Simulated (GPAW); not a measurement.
## Energy-loss spectra of MgTe at finite momentum

What would EELS show for MgTe at finite q?

Method: DFT, LDA, plane-wave PAW (GPAW data sets), scalar-relativistic, RPA, finite momentum transfer, in GPAW 26.7.0.

This is a report of a sequence of runs, with most program output left out.

## (1) The structure

It takes space group F-43m (No. 216, cubic). The conventional cell has a = 6.464 Å, b = 6.464 Å, c = 6.464 Å, α = 90.00°, β = 90.00°, γ = 90.00°. Nearest to Te lie 4 Mg at 2.80 Å. Nearest to Mg lie 4 Te at 2.80 Å. Farther neighbours and most contacts between anions are not listed.

## (2) Ground state

The self-consistent density comes first; it also tells whether there is a gap, which decides the occupations and the need for a Drude term.

This step: DFT, LDA, plane-wave PAW (GPAW data sets), scalar-relativistic, ground state (GPAW 26.7.0).

Contents of gs.py:

```python
from ase import Atoms
from ase.dft.bandgap import bandgap
from gpaw import GPAW, PW, FermiDirac

atoms = Atoms(['Te', 'Mg'],
              cell=[[0.000000000000, 3.231998823900, 3.231998823900],
                    [3.231998823900, 0.000000000000, 3.231998823900],
                    [3.231998823900, 3.231998823900, 0.000000000000]],
              scaled_positions=[[0.250000000000, 0.250000000000, 0.250000000000],
                                [0.000000000000, 0.000000000000, 0.000000000000]],
              pbc=[True, True, True])
atoms.calc = GPAW(mode=PW(450), xc='LDA', kpts={'size': (6, 6, 6), 'gamma': True},
                  occupations=FermiDirac(0.05), maxiter=150, txt='gs.txt')
print('energy (eV)', atoms.get_potential_energy())
print('Fermi level (eV)', atoms.calc.get_fermi_level())
print('valence electrons', atoms.calc.get_number_of_electrons())
print('gap (eV)', bandgap(atoms.calc, output=None)[0])
print('direct gap (eV)', bandgap(atoms.calc, direct=True, output=None)[0])
atoms.calc.write('gs.gpw')
```

Run with:

```
> OMP_NUM_THREADS=1 python gs.py
```

The job ended after 4.6 s (1 thread of Arm Neoverse V2, shared host; peak memory 0.14 GiB).

Numbers from this step:

| Quantity | Value |
| --- | --- |
| energy | -7.419 eV |
| Fermi energy | 2.791 eV |
| gap on the k-mesh | 2.195 eV |
| direct gap on the mesh | 2.195 eV |
| electrons | 16 |

There is a gap, 2.20 eV on this mesh (points off the mesh can give less).

## (3) Bands for the response

At the fixed density, many empty bands are solved on the mesh of the response, since the spectrum sums over them.

This step: DFT, LDA, plane-wave PAW (GPAW data sets), scalar-relativistic, bands at fixed density (GPAW 26.7.0).

Contents of nscf.py:

```python
from ase.dft.bandgap import bandgap
from gpaw import GPAW, FermiDirac

calc = GPAW('gs.gpw').fixed_density(kpts={'size': (16, 16, 16), 'gamma': True}, nbands=47, convergence={'bands': 41},
                                    occupations=FermiDirac(0.001), txt='nscf.txt')
print('gap (eV)', bandgap(calc, output=None)[0])
print('direct gap (eV)', bandgap(calc, direct=True, output=None)[0])
print('top band over the Fermi level (eV)', min(calc.get_eigenvalues(kpt=k)[40] for k in range(len(calc.get_ibz_k_points()))) - calc.get_fermi_level())
calc.write('full.gpw', mode='all')
```

Run with:

```
> OMP_NUM_THREADS=1 python nscf.py
```

Run time: 3.6 min. Hardware: 1 thread; peak memory 0.35 GiB.

## (4) Loss at finite momentum

At finite momentum transfer the loss function −Im 1/ε shows plasmons and single-particle transitions.

This step: DFT, LDA, plane-wave PAW (GPAW data sets), scalar-relativistic, RPA, finite momentum transfer (GPAW 26.7.0).

Contents of eels.py:

```python
import numpy as np
from gpaw.response.df import DielectricFunction

df = DielectricFunction('full.gpw', frequencies={'type': 'nonlinear', 'domega0': 0.03, 'omega2': 8},
                        ecut=50,
                        eta=0.1,
                        nbands=41,
                        txt='df.txt')
for i, q_c in enumerate([[0.0000000000, 0.1250000000, 0.0000000000], [0.0000000000, 0.2500000000, 0.0000000000], [0.0000000000, 0.5000000000, 0.0000000000]]):
    df.get_eels_spectrum(xc='RPA', q_c=np.array(q_c), filename=f'eels_{i}.csv')
```

Run with:

```
> OMP_NUM_THREADS=1 python eels.py
```

Elapsed: 2.2 min, on 1 thread; peak memory 0.3 GiB.

This step gave:

| Quantity | Value |
| --- | --- |
| centre of weight of the strongest loss peak in the window | 13.20 eV |

The loss function −Im 1/ε(q,E) has structure finer than the step of the table below, so its rows give means over 1 eV, whole bins alone (the curve runs from 0 to 28.7 eV). Peaks (eV: height): q = 0.21 Å⁻¹ 12.7: 2.26; q = 0.42 Å⁻¹ 12.3: 1.81; q = 0.84 Å⁻¹ 11.7: 0.991, 17.2: 1.45.

The momentum lies along (0.58, -0.58, 0.58); shown as far as the bands summed reach, 29 eV. The loss function −Im 1/ε(q,E) by energy loss; means over each step:

| energy loss (eV) | q = 0.21 Å⁻¹ | q = 0.42 Å⁻¹ | q = 0.84 Å⁻¹ |
| --- | --- | --- | --- |
| 1 | 0.00135 | 0.00110 | 7.2e-4 |
| 2 | 0.00357 | 0.00251 | 0.00158 |
| 3 | 0.0178 | 0.00673 | 0.00342 |
| 4 | 0.0514 | 0.0344 | 0.0126 |
| 5 | 0.117 | 0.0893 | 0.0361 |
| 6 | 0.163 | 0.133 | 0.0723 |
| 7 | 0.206 | 0.185 | 0.164 |
| 8 | 0.309 | 0.276 | 0.200 |
| 9 | 0.403 | 0.358 | 0.264 |
| 10 | 0.572 | 0.538 | 0.405 |
| 11 | 1.01 | 0.935 | 0.712 |
| 12 | 1.87 | 1.64 | 0.767 |
| 13 | 2.13 | 1.57 | 0.588 |
| 14 | 1.70 | 1.52 | 0.844 |
| 15 | 1.36 | 1.37 | 0.962 |
| 16 | 1.25 | 1.33 | 1.16 |
| 17 | 0.978 | 1.15 | 1.37 |
| 18 | 0.811 | 0.992 | 1.33 |
| 19 | 0.662 | 0.806 | 1.14 |
| 20 | 0.615 | 0.702 | 0.960 |
| 21 | 0.580 | 0.593 | 0.776 |
| 22 | 0.477 | 0.473 | 0.580 |
| 23 | 0.402 | 0.358 | 0.427 |
| 24 | 0.322 | 0.288 | 0.334 |
| 25 | 0.156 | 0.186 | 0.246 |
| 26 | 0.144 | 0.135 | 0.199 |
| 27 | 0.152 | 0.144 | 0.163 |
| 28 | 0.143 | 0.141 | 0.152 |

## (5) Results

```
centre of weight of the strongest loss peak in the window (loss at finite momentum, q = 0.21 per Å) : 13.2 eV
```

What this shows: At q = 0.21 Å⁻¹ the loss function has distinct maxima near 12.7 eV and 15.3 eV. Heights and fine structure depend on the k-mesh and the broadening typed. Spin-orbit coupling is left out although heavy atoms are present. The window ends at 29 eV, and stronger loss can lie above it. Excitons are missing, and the LDA gap sets the onset of loss too low as a rule.

[Machine, clock and banner lines and Python warnings are left out of the logs.]

[Logs are printed without paths, hosts, clocks, repeated set-up lines and the standing remarks that a program may print on its own settings, such as how far it seeks lower states.]

[Hosts, paths, dates, database ids (printed as entryN), source tags and the programs' standing remarks are cut or masked in the printed files.]
